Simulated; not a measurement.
# Charge state +1 of Na_i (void) in ZnS (F-43m), part 2 of 2

One charge state (+1) of a interstitial in ZnS (F-43m), run in a cell of 54 host atoms with 1 Na put in.

Plane-wave PAW DFT, r2SCAN; relaxation and single points of a defect supercell at fixed charge in a uniform background.

So far: Starting point; Geometry, r2SCAN.

**3. Single point on the relaxed structure**

Level of this step: plane-wave PAW DFT, r2SCAN; single point of a charged defect supercell on the structure relaxed with r2SCAN; PAW set soft_1.

Defect states can disperse in a cell of this size, so the energy is taken again at a 2×2×2 shifted mesh, on the relaxed structure. This run also reports how far each state near the gap is spread.

The sampling is now a 2×2×2 shifted mesh.

File qp1.point/input.yaml:

```yaml
crystal:
  checkpoint: "../qp1.relax.run"
  host: checkpoint
total_charge: 1
basis:
  ecutwfc: 500
  xc_grid: 2
hamiltonian:
  xc: r2scan
  pseudopotentials: { kind: paw, paw: { folder: soft_1 } }
kpoints:
  mp_grid: { grid: [2, 2, 2], shift: [0.5, 0.5, 0.5] }
scf:
  occupations: { method: fermi_dirac, width: 0.01 }
  max_iter: 60
output:
  forces: true
  eigenvalues: true
  charged_corrections:
    epsilon: 6.09
    static_epsilon: 9.21
    defect_position: [0.083333, 0.75, 0.75]
  eigenstates: { localisation: true }
  populations: true
  band_densities: [{ bands: [v1, v1] }, { bands: [c1, c1] }]
  write_density: true
  write_potential: true
  volumetric_format: npy
checkpoint:
  read: "../qp1.relax.run"
  write: "../qp1.point.run"
  compress: false
  write_wavefunctions: false
  write_every: 100000
```

Started as:

```console
> dft run input.yaml --threads 4 --pin off --max-ram 15073MiB --backend cpu --events-out ev --progress --plain --runs-dir out
```

Numbers of over 12 decimals in the logs are rounded to 6 here.

Output:

```text
[...]
crystal.checkpoint: the structure is that of <dir>, a `relax` run, at its step 7: its result, under r2scan at a charge of 1 e; 55 atoms read, 0 with a starting moment; crystal.structure_sha256 for this input is
[...]
Crystal: 55 atoms, lattice volume = 1057.178 Å³
Basis set: ecut = 500 eV, 26813 PW (Γ), exchange–correlation on 180×180×180 points (8 copies of the dense FFT grid, shifted against one another)
Bands: 302, of which v1, the nominal top of the filled ones, is band 247 counted from 1 (246 counted from 0)
Symmetry: 1 space group operations
[...]
k-points: 4 of 8 (time reversal used)
[...]
SCF iter   8: F=-115798.626007 eV  HF=-115798.626007 eV  |F-HF|=9.68e-9  |Δ(HF+E_count)|=   3.07e-8  Δρ=1.48e-6  dr2=1.73e-8  dr2_τ=5.02e-10  ethr=9.33e-12  ⟨swp⟩=9.0  Hψ=8629  notcnv=0
SCF 1 converged in 8 iterations: F = -115798.626007 eV  dr2 = 1.73e-8
[...]
SCF converged after 8 iterations
Free energy (F): -115798.626007 eV
[...]
Internal energy: -115798.626007 eV  (E = F + TS)
E sigma→0 (E₀):  -115798.626007 eV
Fermi energy:    7.251546 eV
[...]
--- Forces (eV/Å), atoms counted from 1 ---
  atom   1  Zn     0.02282030     0.02481878     0.02475526
  atom   2  S     -0.02227332    -0.02357854    -0.02540860
  [... 2 atoms left out ...]
  atom   5  Zn     0.03312564     0.02001002     0.03193619
  [... 4 atoms left out ...]
  atom  10  S     -0.05137539    -0.03129687    -0.03157461
  [... 2 atoms left out ...]
  atom  13  Zn     0.02849291     0.02928214     0.02522773
  [... 2 atoms left out ...]
  atom  16  S     -0.02851120    -0.02840800    -0.00450870
  atom  17  Zn     0.01799430     0.01695577     0.01669168
  [... 17 atoms left out ...]
  atom  35  Zn     0.01931230     0.03544015     0.03442351
  [... 12 atoms left out ...]
  atom  48  S     -0.03207445    -0.03158981    -0.05175717
  [... 3 atoms left out ...]
  atom  52  S     -0.03202137    -0.05114936    -0.03079587
  [... 1 atom left out ...]
  atom  54  S     -0.00453278    -0.02830348    -0.02744822
  atom  55  Na    -0.00043762    -0.00132600     0.00125397
  max |Σ_I F_I| component: 6.76e-4 eV/Å
--- Charged-cell corrections in eV (Makov–Payne, q = +1.000 e, ε = 6.090 of the electrons, 9.210 with the ions) ---
[...]
E_corr1          = +0.335193  (monopole, q²α_M/2εL)
  F Makov-Payne    = n/a  (the rows are of the electrons' constant alone; dft place-levels tells what screens the charge)
[...]
--- Band table (eV) ---
[...]
[... further k-points left out ...]
--- Löwdin populations: 55 sites ---
  site symbol       q [e]
     0     Zn     10.6711
     1      S      7.1233
  [... 2 atoms left out ...]
     4     Zn     10.6888
  [... 4 atoms left out ...]
     9      S      7.1293
  [... 2 atoms left out ...]
    12     Zn     10.6888
  [... 2 atoms left out ...]
    15      S      7.1299
    16     Zn     10.6900
  [... 17 atoms left out ...]
    34     Zn     10.6888
  [... 12 atoms left out ...]
    47      S      7.1294
  [... 3 atoms left out ...]
    51      S      7.1293
  [... 1 atom left out ...]
    53      S      7.1299
    54     Na      8.3913
  spilling = 0.010334 (of n_electrons = 494.000000)
--- Band densities, each state counted as filled ---
  window                                       electrons  max residual (eV)  cut levels
  bands: [v1, v1]                               2.000000            9.2e-10           1
  bands: [c1, c1]                               2.000000             3.6e-4           0
```

It took 3.6 min on 4 threads of Intel Xeon Platinum 8259CL at 2.50GHz (Skylake/Cascade Lake), shared host; peak memory 7.2 GiB; 13 min of CPU time.

Under r2SCAN at a 2×2×2 shifted mesh the largest force component on this structure is 0.06 eV/Å.

States next to the filling edge at the first k-point, on the run's own zero (eigenstates.tsv). The participation number counts the atoms that a state is spread over, of 55; bands count from 0.

| spin | band | energy (eV) | occupation | participation | largest share on | share |
| --- | --- | --- | --- | --- | --- | --- |
| both | 241 | 5.048 | 2.00 | 36.6 | S8 | 0.04 |
| both | 242 | 5.162 | 2.00 | 41.4 | S20 | 0.04 |
| both | 243 | 5.234 | 2.00 | 42.4 | S22 | 0.04 |
| both | 244 | 5.234 | 2.00 | 42.4 | S26 | 0.04 |
| both | 245 | 5.657 | 2.00 | 40.3 | S20 | 0.04 |
| both | 246 | 5.657 | 2.00 | 40.3 | S20 | 0.04 |
| both | 247 | 8.839 | 0.00 | 51.2 | Zn5 | 0.03 |
| both | 248 | 9.533 | 0.00 | 44.6 | Zn5 | 0.05 |
| both | 249 | 9.700 | 0.00 | 41.4 | Zn17 | 0.07 |
| both | 250 | 9.872 | 0.00 | 42.1 | Zn13 | 0.05 |
| both | 251 | 9.873 | 0.00 | 42.2 | Zn5 | 0.05 |

Under r2SCAN at the first k-point of a 2×2×2 shifted mesh, the highest filled state is spread over 40 of 55 atoms, and the lowest empty one, 3.18 eV above it, is spread over 51 of 55 atoms.

Valence electrons by atom (Löwdin), nearest atoms first, with the excess over far atoms of the same element, which can also hold differences between inequivalent host sites (the log counts sites from 0):

| atom | distance from the centre (Å) | electrons | excess |
| --- | --- | --- | --- |
| Na55 | 0.01 | 8.391 | - |
| Zn5 | 2.56 | 10.689 | 0.020 |
| Zn17 | 2.56 | 10.690 | 0.021 |
| Zn35 | 2.56 | 10.689 | 0.020 |
| Zn13 | 2.56 | 10.689 | 0.020 |
| S52 | 2.69 | 7.129 | 0.008 |
| S48 | 2.69 | 7.129 | 0.008 |
| S10 | 2.69 | 7.129 | 0.008 |

Smooth density of the highest filled band in the ac plane at fractional y = 0.750, through the centre, with atoms of Na within 0.45 Å of it.

Ten steps, logarithmic in the rise over the least value, from '_' (0.02 × 1e-4 Å⁻³) to '@' (9.88 × 1e-4 Å⁻³), each cell a mean:
```
%%##++======++##@@@@@@%%##++++++++**%%@@@@@@%%##++++++==++##%%%%
@@%%****####**++##%%@@@@%%****%%##****%%@@@@@@%%****####++++##%%
####****%%@@%%##++**%%%%%%**##@@@@@@##++##%%@@%%**##%%%%%%**==**
==++++++##@@@@%%##====****++**%%@@@@@@##++++****++**%%@@@@%%**==
----==--++##%%%%##++--::::::--**%%@@%%%%**==--::::--**##%%##**++
--==**++--++******++--..______--++####**++==::____..--++****++++
++--==++====**####**++--..____::++##%%%%##**==::__..--++********
##**==------**%%@@%%##**==::::::++##@@@@@@%%##++--::::==**####%%
%%##++++++++==**%%%%%%##**========**%%@@@@@@%%##++==----++**##%%
####****####**==++######**++++****++**%%@@@@@@%%******++--==**##
##******##%%%%##++==**##**++++######**++##%%@@%%****####**====**
======++##%%@@%%##++--======++**%%%%##**==++**++++**##%%##**==--
::::::::==**##%%##**==::....::==**####**++--::::::--++####**++--
::..____..==++****++==::______::==++****++--..____..--++******==
**--....::==##%%%%%%##++--....--++##%%%%##**==..__..--**%%%%%%##
%%**==----==##@@@@@@%%##**--::--++%%@@@@@@%%##++::::--**%%@@@@%%
@@##**++**++++%%@@@@@@%%##++++++++**%%@@@@@@%%##++++====##@@@@@@
@@%%####%%%%##++##%%@@@@%%**##%%%%****%%@@@@@@%%****##**++**%%@@
%%%%####%%@@@@%%****%%%%%%**##@@@@@@##**##%%@@##****%%%%##++++##
++**++**%%@@@@@@%%++==++++++**%%@@@@@@##++++****==++##%%%%**====
::::::--++##%%%%%%**==--::::==**%%%%%%##**----::::--++**##**++--
::..____::==******++==::____..--++******++--::______::==++++++==
==::____::==**%%%%##**++::__..::++##%%%%##**==::__..::++******++
**++::..::==##@@@@@@%%##++------++##@@@@@@%%##++--::::==**######
```
Columns run along a (11.4 Å), rows up along c (11.4 Å). Atoms in or near the plane, at fractional coordinates: Na at (0.08, 0.75).

Smooth density of the lowest empty band in the ac plane at fractional y = 0.750, through the centre, with atoms of Na within 0.45 Å of it.

Values in units of 1e-3 Å⁻³, 13 rows by 16 columns, each cell a mean:
```
5.2 2.2 0.9 1.2 1.8 1.7 1.4 0.7 0.8 1.3 1.4 1.4 0.9 1.4 4.0 6.1
2.5 1.1 0.4 0.4 0.9 2.2 1.8 0.6 0.2 0.4 1.3 1.6 0.6 0.3 0.5 1.7
0.4 0.7 0.4 0.5 0.8 2.2 2.7 1.6 0.5 0.3 0.9 1.9 2.0 1.2 0.8 0.5
1.5 1.4 0.5 1.9 3.3 4.5 4.3 3.0 1.9 1.0 1.2 2.0 3.1 4.6 4.9 3.7
5.3 1.4 0.4 2.1 5.8 6.9 6.3 3.0 2.0 1.8 1.3 1.7 1.8 3.9 7.7 7.5
7.1 2.6 0.5 0.6 3.2 7.4 7.1 2.6 0.8 1.1 2.1 1.9 0.9 0.8 3.2 7.3
4.8 3.3 0.9 0.3 0.8 3.6 5.1 2.8 0.7 0.4 1.2 2.0 1.3 0.5 0.6 2.5
2.4 2.6 1.8 1.0 0.9 1.9 2.9 2.7 1.5 0.9 1.3 1.8 1.9 1.6 1.3 1.5
1.6 1.4 1.3 1.6 1.5 1.7 1.8 1.6 1.6 1.3 1.4 1.7 1.4 1.7 2.2 1.5
1.3 0.7 0.3 0.5 1.3 1.6 1.3 0.6 0.5 0.8 1.1 1.3 0.7 0.5 1.2 1.8
2.4 1.4 0.4 0.2 0.6 1.5 1.5 0.6 0.2 0.4 1.2 1.9 1.3 0.8 0.8 1.7
3.8 2.9 1.7 0.9 0.8 1.3 1.7 1.4 0.9 0.7 1.3 2.3 3.2 3.8 4.0 3.9
5.9 3.6 2.5 2.3 1.8 1.8 1.6 1.5 1.7 1.6 1.7 2.1 2.8 5.2 7.9 7.3
```
Columns run along a (11.4 Å), rows up along c (11.4 Å). Atoms in or near the plane, at fractional coordinates: Na at (0.08, 0.75).

Electrostatic potential energy in the ac plane at fractional y = 0.750, through the centre, with atoms of Na within 0.45 Å of it. With pseudopotentials it is smooth inside the atoms' cores, unlike the true potential.

Values in eV, 13 rows by 16 columns, each cell a mean:
```
  3   9  10   9  -2  -8   6  10  10   2 -10   3  10  10   7  -1
  5   7  10  10   9   7   8  10  10  10   7   7  10  10  10   7
 -7  -8   4   9  10  10  10  10  10  10  10  10  10  10  10   7
 -1 -12  -7   6   7   8  10  10   8   4   5   9  10   9   7   6
  4   5   4   6   2  -5   6  10   9  -2 -11   4  10   9   4  -6
  4   9  10  10   8   3   5   9  10   9   3   5   9  10   9   3
  9  10  10  10  10  10   9  10  10  10  10  10  10  10  10  10
 10  10  10   9   8   9  10  10   9   8   9  10  11  10   8   8
  2   9  10   7  -5  -2   9  10   8  -2  -6   7  10  10   4  -8
 -3   8  10   9   3  -4   6  10  10   5  -5   3   9  10   8  -2
  8   9  10  10  10   9   9  10  10  10   9   8  10  10  10   9
 10  10  10  10   9  10  10  10  10   9  10  10  10  10   8   9
  7  10  10   7  -1   4  10  10   8   1   1   9  10   9   4  -2
```
Columns run along a (11.4 Å; values clipped at the 3rd and 97th percentile), rows up along c (11.4 Å). Atoms in or near the plane, at fractional coordinates: Na at (0.08, 0.75).

From the caveats of place-levels on the r2SCAN run of this state at a 2×2×2 shifted mesh, each cut to its opening words:

- charge +1: it parts from the run at its places by a charge that spreads by about 2.8 Å along one vector (1.6 Å or more is wide), by its potential at epsilon 6.09, taken [...]
- charge +1: its alignment with the host at atomic sites is doubtful: the mean over the far sites moves by -0.0809 eV from their farther parts to their nearer, more than [...]

**4. Outcome**

```yaml
charge: +1
total_moment: none, the run has no spin polarisation
energy_gained_in_the_first_finished_relaxation_of_this_state_as_set_up: 1.40 eV, from the start as set up
largest_displacement_from_the_places_given_at_the_start: 0.23 Å
neighbours_of_na55: Zn 2.56, Zn 2.56, Zn 2.56, Zn 2.56, S 2.69, S 2.69, S 2.69, S 2.69, S 2.69, S 2.69 Å
highest_filled_state_at_the_first_k_point: spread over 40 of 55 atoms
lowest_empty_state_at_the_first_k_point: 3.18 eV above it, spread over 51 of 55 atoms
```

At charge +1 the cell relaxes by 1.40 eV from its start (a figure that depends in part on that start) in its first finished relaxation; after the last one (r2SCAN) atoms stand up to 0.23 Å from the places given at the start; at the first k-point the highest filled state is spread over 40 of 55 atoms and the lowest empty one lies 3.18 eV above it. place-levels (r2SCAN) holds charge +1 at 0 μB, and puts (+1/0) at 2.70 eV (with band filling) above the valence top, with a gap of 2.70 eV. The energy fell by 1.396 eV from the randomly displaced start; against the sites as typed, Zn17 ends farthest off, by 0.23 Å, once the mean shift is taken out. Against a neutral run at the same places, place-levels reads the difference in charge as wide (2.79 Å where it is widest against the cell, wide from 1.62 Å); the carrier so read can be that of either run. What this leaves open: r2SCAN makes the gap too small and tends to spread out bound carriers.

[Logs are printed without paths, hosts, clocks, repeated set-up lines and the standing remarks that a program may print on its own settings, such as how far it seeks lower states.]

[Hosts, paths, dates, database ids (printed as entryN), source tags and the programs' standing remarks are cut or masked in the printed files.]

[A defect's name tells the site on which it was built; relaxed atoms can leave that site.]

[For some hosts the program warned that the k-mesh of the response run may be too coarse for force constants and the static dielectric constant; such warnings are not shown here.]
